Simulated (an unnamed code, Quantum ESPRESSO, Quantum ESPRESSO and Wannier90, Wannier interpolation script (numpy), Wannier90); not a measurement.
# Spin Hall response of LiPb

Wanted: a Wannier model of LiPb with spin–orbit coupling and its spin Hall conductivity.

Main program and level: Quantum ESPRESSO and Wannier90; PBE, plane waves, spinors with spin–orbit coupling; Wannier interpolation.

The database entry behind the starting cell is an old determination (1941), so it need not match the best structure at ambient conditions.

**1. The starting structure**

The structure is cubic, space group Pm-3m (No. 221). Conventional cell: a = 3.522 Å, b = 3.522 Å, c = 3.522 Å, α = 90.00°, β = 90.00°, γ = 90.00°. Nearest to Li lie 8 Pb at 3.05 Å. Nearest to Pb lie 8 Li at 3.05 Å. Farther neighbours are not listed.

The cell is taken from the Crystallography Open Database. 

**2. The state with spin–orbit coupling**

Without spin–orbit coupling the spin Hall conductivity of a non-magnetic crystal vanishes, so the run uses two-component states. It also sets the energy scale for the windows of the Wannier step.

File scf.in:

```
&control
  calculation = 'scf', prefix = 'w', outdir = './tmp', pseudo_dir = './pseudo'
/
&system
  ibrav = 0, nat = 2, ntyp = 2
  ecutwfc = 63
  occupations = 'smearing', smearing = 'fd', degauss = 0.003675
  nbnd = 31
  noncolin = .true., lspinorb = .true.
/
&electrons
  conv_thr = 1e-09, mixing_beta = 0.4, mixing_mode = 'plain', electron_maxstep = 100
/
CELL_PARAMETERS angstrom
 3.52200000 0.00000000 0.00000000
 0.00000000 3.52200000 0.00000000
 0.00000000 0.00000000 3.52200000
ATOMIC_SPECIES
 Li 1.0 Li.upf
 Pb 1.0 Pb.upf
ATOMIC_POSITIONS crystal
 Li 0.50000000 0.50000000 0.50000000
 Pb 0.00000000 0.00000000 0.00000000
K_POINTS automatic
 6 6 6 0 0 0
```

Run with:

```console
$ OMP_NUM_THREADS=1 mpirun -n 2 pw.x -nk 2 -in scf.in > scf.out
```

Output:

```text
[excerpt: banner, timings and solver notes left out]
Program PWSCF v.7.5 starts
     bravais-lattice index     =            0
     lattice parameter (alat)  =       6.6556  a.u.
     unit-cell volume          =     294.8252 (a.u.)^3
     number of atoms/cell      =            2
     number of atomic types    =            2
     number of electrons       =        17.00
     number of Kohn-Sham states=           31
     kinetic-energy cutoff     =      63.0000  Ry
     charge density cutoff     =     252.0000  Ry
     scf convergence threshold =      1.0E-09
     mixing beta               =       0.4000
     number of iterations used =            8  plain     mixing
     Exchange-correlation= PBE
                           (   1   4   3   4   0   0   0)
     Non magnetic calculation with spin-orbit
     celldm(1)=   6.655615  celldm(2)=   0.000000  celldm(3)=   0.000000
     celldm(4)=   0.000000  celldm(5)=   0.000000  celldm(6)=   0.000000
     crystal axes: (cart. coord. in units of alat)
               a(1) = (   1.000000   0.000000   0.000000 )
               a(2) = (   0.000000   1.000000   0.000000 )
               a(3) = (   0.000000   0.000000   1.000000 )
     reciprocal axes: (cart. coord. in units 2 pi/alat)
               b(1) = (  1.000000  0.000000  0.000000 )
               b(2) = (  0.000000  1.000000  0.000000 )
               b(3) = (  0.000000  0.000000  1.000000 )
     PseudoPot. # 1 for Li read from file:
     ./pseudo/Li.upf
     Pseudo is Norm-conserving, Zval =  3.0
     Generated using ONCVPSP code by D. R. Hamann
     PseudoPot. # 2 for Pb read from file:
     ./pseudo/Pb.upf
     Pseudo is Norm-conserving + core correction, Zval = 14.0
     Generated using ONCVPSP code by D. R. Hamann
     atomic species   valence    mass     pseudopotential
     Li                3.00     1.00000     Li( 1.00)
     Pb               14.00     1.00000     Pb( 1.00)
     48 Sym. Ops., with inversion, found
   Cartesian axes
     site n.     atom                  positions (alat units)
         1        Li     tau(   1) = (   0.5000000   0.5000000   0.5000000  )
         2        Pb     tau(   2) = (   0.0000000   0.0000000   0.0000000  )
     number of k points=    20  Fermi-Dirac smearing, width (Ry)=  0.0037
                       cart. coord. in units 2pi/alat
        k(    1) = (   0.0000000   0.0000000   0.0000000), wk =   0.0046296
        k(    2) = (   0.0000000   0.0000000   0.1666667), wk =   0.0277778
[... cut ...]
     6.6256   6.6256  11.0175  11.0175  12.5446  12.5446  15.3029  15.3029
    15.6254  15.6254  16.4695  16.4695  22.9739  22.9741  23.7843
          k = 0.3333 0.3333 0.3333 (  2485 PWs)   bands (ev):
   -38.1046 -38.1046  -9.3944  -9.3944  -9.3908  -9.3908  -6.8970  -6.8970
    -6.7885  -6.7885  -6.7805  -6.7805   1.3396   1.3396   7.1562   7.1562
     8.3082   8.3082   8.4672   8.4672  13.0990  13.0990  13.3781  13.3781
    14.4001  14.4001  16.9232  16.9232  24.7201  24.7204  24.9253
          k = 0.3333 0.3333-0.5000 (  2468 PWs)   bands (ev):
   -38.1041 -38.1041  -9.3956  -9.3956  -9.3859  -9.3859  -6.9161  -6.9161
    -6.7854  -6.7854  -6.7484  -6.7484   1.9381   1.9381   6.3978   6.3978
     8.3015   8.3015   9.1773   9.1773  11.7747  11.7747  12.9462  12.9462
    14.1498  14.1498  16.0342  16.0342  25.9304  25.9305  26.3470
          k = 0.3333-0.5000-0.5000 (  2468 PWs)   bands (ev):
   -38.1038 -38.1038  -9.3938  -9.3938  -9.3849  -9.3849  -6.9351  -6.9351
    -6.7697  -6.7697  -6.7289  -6.7289   2.5474   2.5474   6.5698   6.5698
     7.6747   7.6747   9.6296   9.6296  11.1337  11.1337  12.5438  12.5438
    12.8078  12.8078  15.4188  15.4188  27.5195  27.5195  27.9939
          k =-0.5000-0.5000-0.5000 (  2440 PWs)   bands (ev):
   -38.1032 -38.1032  -9.3884  -9.3884  -9.3884  -9.3884  -6.9549  -6.9549
    -6.7316  -6.7316  -6.7316  -6.7316   3.1306   3.1306   6.9216   6.9216
     8.6293   8.6293   8.6293   8.6293  11.1610  11.1610  11.1610  11.1610
    11.2991  11.2991  14.9787  14.9787  29.9293  29.9294  30.5409
     the Fermi energy is     8.5144 ev
!    total energy              =    -154.93051047 Ry
     estimated scf accuracy    <          1.5E-10 Ry
     smearing contrib. (-TS)   =      -0.00058079 Ry
     internal energy E=F+TS    =    -154.92992968 Ry
     The total energy is F=E-TS. E is the sum of the following terms:
     one-electron contribution =     -45.74501433 Ry
     hartree contribution      =      31.49088924 Ry
     xc contribution           =     -43.16286782 Ry
     ewald contribution        =     -97.51293678 Ry
     convergence has been achieved in   8 iterations
     XML data file, charge density, pseudopotentials, collected wavefunctions
     Called by init_run:
     Called by electrons:
     Called by c_bands:
     Called by *egterg:
     Called by h_psi:
                                        0.00s GPU  (     368 calls)
     General routines
     Parallel routines
=------------------------------------------------------------------------------=
   JOB DONE.
=------------------------------------------------------------------------------=
=------------------------------------------------------------------------------=
   JOB DONE.
=------------------------------------------------------------------------------=
```

Run time: 20 s. Hardware: 2 MPI ranks of Arm Neoverse V2, shared host; 41 s of CPU time.

Numbers from this step:

```
Fermi energy : 8.514 eV
```

The run, held to time reversal, converged; its Fermi energy lies at 8.51 eV on this program's zero.

**3. States along a path**

A path that lies mostly off the mesh serves as the test of the interpolation.

File bands.in:

```
&control
  calculation = 'bands', prefix = 'w', outdir = './tmp', pseudo_dir = './pseudo', verbosity = 'low'
/
&system
  ibrav = 0, nat = 2, ntyp = 2
  ecutwfc = 63
  occupations = 'smearing', smearing = 'fd', degauss = 0.003675
  nbnd = 31
  noncolin = .true., lspinorb = .true.
/
&electrons
  conv_thr = 1e-09, mixing_beta = 0.4, mixing_mode = 'plain', electron_maxstep = 100, diago_full_acc = .true.
/
CELL_PARAMETERS angstrom
 3.52200000 0.00000000 0.00000000
 0.00000000 3.52200000 0.00000000
 0.00000000 0.00000000 3.52200000
ATOMIC_SPECIES
 Li 1.0 Li.upf
 Pb 1.0 Pb.upf
ATOMIC_POSITIONS crystal
 Li 0.50000000 0.50000000 0.50000000
 Pb 0.00000000 0.00000000 0.00000000
K_POINTS crystal_b
6
 0.00000000 0.00000000 0.00000000 10
 0.00000000 0.50000000 0.00000000 10
 0.50000000 0.50000000 0.00000000 10
 0.00000000 0.00000000 0.00000000 10
 0.50000000 0.50000000 0.50000000 10
 0.00000000 0.50000000 0.00000000 10
```

Run with:

```console
$ OMP_NUM_THREADS=1 mpirun -n 2 pw.x -nk 2 -in bands.in > bands.out
```

Output:

```text
[excerpt: banner, timings and solver notes left out]
[banner, memory and clock lines left out]
     bravais-lattice index     =            0
     lattice parameter (alat)  =       6.6556  a.u.
     unit-cell volume          =     294.8252 (a.u.)^3
     number of atoms/cell      =            2
     number of atomic types    =            2
     number of electrons       =        17.00
     number of Kohn-Sham states=           31
     kinetic-energy cutoff     =      63.0000  Ry
     charge density cutoff     =     252.0000  Ry
     Exchange-correlation= PBE
[...]
12.0034  12.0034  13.4216  13.4216  15.3902  15.3902  15.6184  15.6184
    15.8714  15.8714  17.8068  17.8068  18.5127  18.5127  18.7187
          k = 0.0000 0.5000 0.0000 (  2496 PWs)   bands (ev):
   -38.1061 -38.1061  -9.4347  -9.4347  -9.3869  -9.3869  -6.9264  -6.9264
    -6.8107  -6.8107  -6.7965  -6.7965  -0.2230  -0.2230   4.5845   4.5845
    12.3813  12.3813  14.1107  14.1107  14.7373  14.7373  15.9960  15.9960
    16.0647  16.0647  17.0531  17.0531  18.2237  18.2237  18.4749
     XML data file, pseudopotentials, collected wavefunctions
                                        0.00s GPU  (    1179 calls)
                                        0.00s GPU  (    1179 calls)
```

Elapsed: 43 s, on 2 MPI ranks; 87 s of CPU time.

**4. States on the Wannier mesh**

This interface needs every point of a uniform mesh, without symmetry, and many empty states for the outer window.

File nscf.in:

```
&control
  calculation = 'nscf', prefix = 'w', outdir = './tmp', pseudo_dir = './pseudo', verbosity = 'low'
/
&system
  ibrav = 0, nat = 2, ntyp = 2
  ecutwfc = 63
  occupations = 'smearing', smearing = 'fd', degauss = 0.003675
  nbnd = 46
  noncolin = .true., lspinorb = .true.
  nosym = .true., noinv = .true.
/
&electrons
  conv_thr = 1e-09, mixing_beta = 0.4, mixing_mode = 'plain', electron_maxstep = 100, diago_full_acc = .true.
/
CELL_PARAMETERS angstrom
 3.52200000 0.00000000 0.00000000
 0.00000000 3.52200000 0.00000000
 0.00000000 0.00000000 3.52200000
ATOMIC_SPECIES
 Li 1.0 Li.upf
 Pb 1.0 Pb.upf
ATOMIC_POSITIONS crystal
 Li 0.50000000 0.50000000 0.50000000
 Pb 0.00000000 0.00000000 0.00000000
K_POINTS crystal
64
 0.0000000000 0.0000000000 0.0000000000 0.01562500
 0.0000000000 0.0000000000 0.2500000000 0.01562500
 0.0000000000 0.0000000000 0.5000000000 0.01562500
 ... (the rest of the uniform mesh)
```

Run with:

```console
$ OMP_NUM_THREADS=1 mpirun -n 2 pw.x -nk 2 -in nscf.in > nscf.out
```

Output:

```text
[excerpt: banner, timings and solver notes left out]
[banner, memory and clock lines left out]
     bravais-lattice index     =            0
     lattice parameter (alat)  =       6.6556  a.u.
     unit-cell volume          =     294.8252 (a.u.)^3
     number of atoms/cell      =            2
     number of atomic types    =            2
     number of electrons       =        17.00
     number of Kohn-Sham states=           46
     kinetic-energy cutoff     =      63.0000  Ry
     charge density cutoff     =     252.0000  Ry
[...]
-6.8359  -6.8359  -6.8277  -6.8277   0.0566   0.0566   7.6559   7.6559
     8.8107   8.8107   8.8315   8.8315  15.0334  15.0334  15.5267  15.5267
    15.9045  15.9045  18.9172  18.9172  21.5357  21.5357  21.6574  21.6574
    23.2242  23.2242  25.2612  25.2612  26.0215  26.0215  26.6509  26.6509
    28.0227  28.0227  28.1309  28.1309  30.3920  30.3920
     the Fermi energy is     8.7202 ev
     (compare with:     8.5144 eV, computed in scf)
     XML data file, pseudopotentials, collected wavefunctions
                                        0.00s GPU  (    1717 calls)
                                        0.00s GPU  (    1717 calls)
```

Wall time 94 s (2 MPI ranks); 3.1 min of CPU time.

**5. Overlaps, projections and spin matrices**

Overlaps between neighbouring points give spreads and the position operator; the spin matrices serve the spin current.

File pw2wan.in:

```
&inputpp
  outdir = './tmp', prefix = 'w', seedname = 'w'
  write_mmn = .true., write_amn = .true., write_spn = .true., spn_formatted = .true.
/
```

Run with:

```console
$ OMP_NUM_THREADS=1 mpirun -n 2 pw2wannier90.x -in pw2wan.in > pw2wannier90.out
```

Output:

```text
[excerpt: banner, timings and solver notes left out]
[banner, memory and clock lines left out]
     Reading nscf_save data
     ./tmp/w.save/
     IMPORTANT: XC functional enforced from input :
     Exchange-correlation= PBE
                           (   1   4   3   4   0   0   0)
     Any further DFT definition will be discarded
     Please, verify this is what you really want
     Reading collected, re-writing distributed wavefunctions
      Spin CASE ( non-collinear )
  Wannier mode is: standalone
  -----------------
  *** Reading nnkp
  -----------------
[...]
0.500000    0.500000    0.500000  1  1  1    1.000000
[... cut ...]
  *** Compute  A projections
  Number of local k points =       64
  AMN calculated
  ---------------
  *** Compute  M
  ---------------
  Number of local k points =       64
  MMN calculated
  ------------------
  *** Compute  Spin
  ------------------
  Number of local k points =       64
  SPIN calculated
  *** Orbital terms are not computed
  *** SHC terms are not computed
  ----------------
  *** Write bands
  ----------------
  *** Plot info is not printed
  *** Parity info is not printed
  ------------
  *** Stop pp
  ------------
     Internal routines:
     Internal routines:
```

Run time: 16 s. Hardware: 2 MPI ranks; 32 s of CPU time.

**6. Wannier90**

The subspace is chosen for smoothness across the zone with the frozen states kept; with no localisation steps the functions are the projections of the trial orbitals on that subspace.

File w.win:

```
num_wann = 16
num_bands = 34
exclude_bands = 1-12
dis_win_max = 26.75
dis_froz_max = 11.51
dis_num_iter = 100
dis_conv_tol = 1e-7
dis_mix_ratio = 0.8
num_iter = 0
conv_tol = 1e-6
conv_window = 4
num_print_cycles = 50
guiding_centres = true
spinors = true
spn_formatted = true
write_u_matrices = true
begin projections
f=0.500000,0.500000,0.500000:s;p
f=0.000000,0.000000,0.000000:s;p
end projections
begin unit_cell_cart
ang
 3.52200000 0.00000000 0.00000000
 0.00000000 3.52200000 0.00000000
 0.00000000 0.00000000 3.52200000
end unit_cell_cart
begin atoms_frac
Li 0.50000000 0.50000000 0.50000000
Pb 0.00000000 0.00000000 0.00000000
end atoms_frac
mp_grid = 4 4 4
begin kpoints
 0.0000000000 0.0000000000 0.0000000000
 0.0000000000 0.0000000000 0.2500000000
 0.0000000000 0.0000000000 0.5000000000
 ... (the rest of the uniform mesh)
end kpoints
```

Run with:

```console
$ OMP_NUM_THREADS=1 mpirun -n 2 wannier90.x w > wannier90.out
```

Output:

```text
[excerpt: banners, tables of k-points and intermediate centres left out]
                                    SYSTEM
                                    ------
                              Lattice Vectors (Ang)
                    a_1     3.522000   0.000000   0.000000
                    a_2     0.000000   3.522000   0.000000
                    a_3     0.000000   0.000000   3.522000
                   Unit Cell Volume:      43.68859  (Ang^3)
                        Reciprocal-Space Vectors (Ang^-1)
                    b_1     1.783982   0.000000   0.000000
                    b_2     0.000000   1.783982   0.000000
                    b_3     0.000000   0.000000   1.783982
 *----------------------------------------------------------------------------*
 |   Site       Fractional Coordinate          Cartesian Coordinate (Ang)     |
 +----------------------------------------------------------------------------+
 | li   1   0.50000   0.50000   0.50000   |    1.76100   1.76100   1.76100    |
 | pb   1   0.00000   0.00000   0.00000   |    0.00000   0.00000   0.00000    |
 *----------------------------------------------------------------------------*
                                ------------
                                K-POINT GRID
                                ------------
             Grid size =  4 x  4 x  4      Total points =   64
 *---------------------------------- MAIN ------------------------------------*
 |  Number of Wannier Functions               :                16             |
 |  Number of Objective Wannier Functions     :                16             |
 |  Number of input Bloch states              :                34             |
[... cut ...]
                   ------------------------------------------
 +---------------------------------------------------------------------+<-- DIS
 |  Iter     Omega_I(i-1)      Omega_I(i)      Delta (frac.)    Time   |<-- DIS
 +---------------------------------------------------------------------+<-- DIS
[... further iterations ...]
             <<<      Delta < 1.000E-07  over  3 iterations     >>>
             <<< Disentanglement convergence criteria satisfied >>>
        Final Omega_I    22.55746988 (Ang^2)
 +----------------------------------------------------------------------------+
 Writing checkpoint file w.chk... done
 *------------------------------- WANNIERISE ---------------------------------*
[... further iterations ...]
 | Iter  Delta Spread     RMS Gradient      Spread (Ang^2)  |<-- CONV
 +--------------------------------------------------------------------+<-- CONV
 Initial State
      0     0.357E+02     0.0000000000       35.6551280170  <-- CONV
 Final State
  WF centre and spread    1  (  1.761000,  1.761000,  1.761000 )     2.56545071
  WF centre and spread    2  (  1.761000,  1.761000,  1.761000 )     2.56545071
  WF centre and spread    3  (  1.761000,  1.761000,  1.761000 )     2.27942831
  WF centre and spread    4  (  1.761000,  1.761000,  1.761000 )     2.27942831
  WF centre and spread    5  (  1.761000,  1.761000,  1.761000 )     2.27941552
  WF centre and spread    6  (  1.761000,  1.761000,  1.761000 )     2.27941552
  WF centre and spread    7  (  1.761000,  1.761000,  1.761000 )     2.27941552
  WF centre and spread    8  (  1.761000,  1.761000,  1.761000 )     2.27941552
  WF centre and spread    9  (  0.000000,  0.000000, -0.000000 )     1.60057327
  WF centre and spread   10  (  0.000000, -0.000000, -0.000000 )     1.60057327
  WF centre and spread   11  ( -0.000000, -0.000000, -0.000000 )     2.27436600
  WF centre and spread   12  ( -0.000000, -0.000000,  0.000000 )     2.27436600
  WF centre and spread   13  ( -0.000000,  0.000000, -0.000000 )     2.27445733
  WF centre and spread   14  (  0.000000, -0.000000,  0.000000 )     2.27445733
  WF centre and spread   15  ( -0.000000,  0.000000, -0.000000 )     2.27445733
  WF centre and spread   16  (  0.000000,  0.000000, -0.000000 )     2.27445733
  Sum of centres and spreads ( 14.088000, 14.088000, 14.088000 )    35.65512802
         Spreads (Ang^2)       Omega I      =    22.557469881
        ================       Omega D      =     0.001947680
                               Omega OD     =    13.095710456
    Final Spread (Ang^2)       Omega Total  =    35.655128017
 Writing checkpoint file w.chk... done
 *---------------------------------------------------------------------------*
 |                               PLOTTING                                    |
 *---------------------------------------------------------------------------*
 All done: wannier90 exiting
```

This step gave:

| Item | Value |
| --- | --- |
| gauge-invariant spread | 22.56 Å² |
| diagonal spread | 0.001948 Å² |
| off-diagonal spread | 13.10 Å² |
| total spread | 35.66 Å² |

[end of part 1 of 2]

[Logs and program files are shortened in this print: banners, set-up blocks, solver, clock and traceback lines can be left out without a mark of their own.]

[Logs are printed without paths, hosts, clocks, repeated set-up lines and the standing remarks that a program may print on its own settings, such as how far it seeks lower states.]

[Hosts, paths, dates, database ids (printed as entryN), source tags and the programs' standing remarks are cut or masked in the printed files.]

[Where a cell is said to come from a database of computed structures, the database is the Materials Project.]

[Lattice constants of own cells that a recipe calls measured were typed without a cited source.]
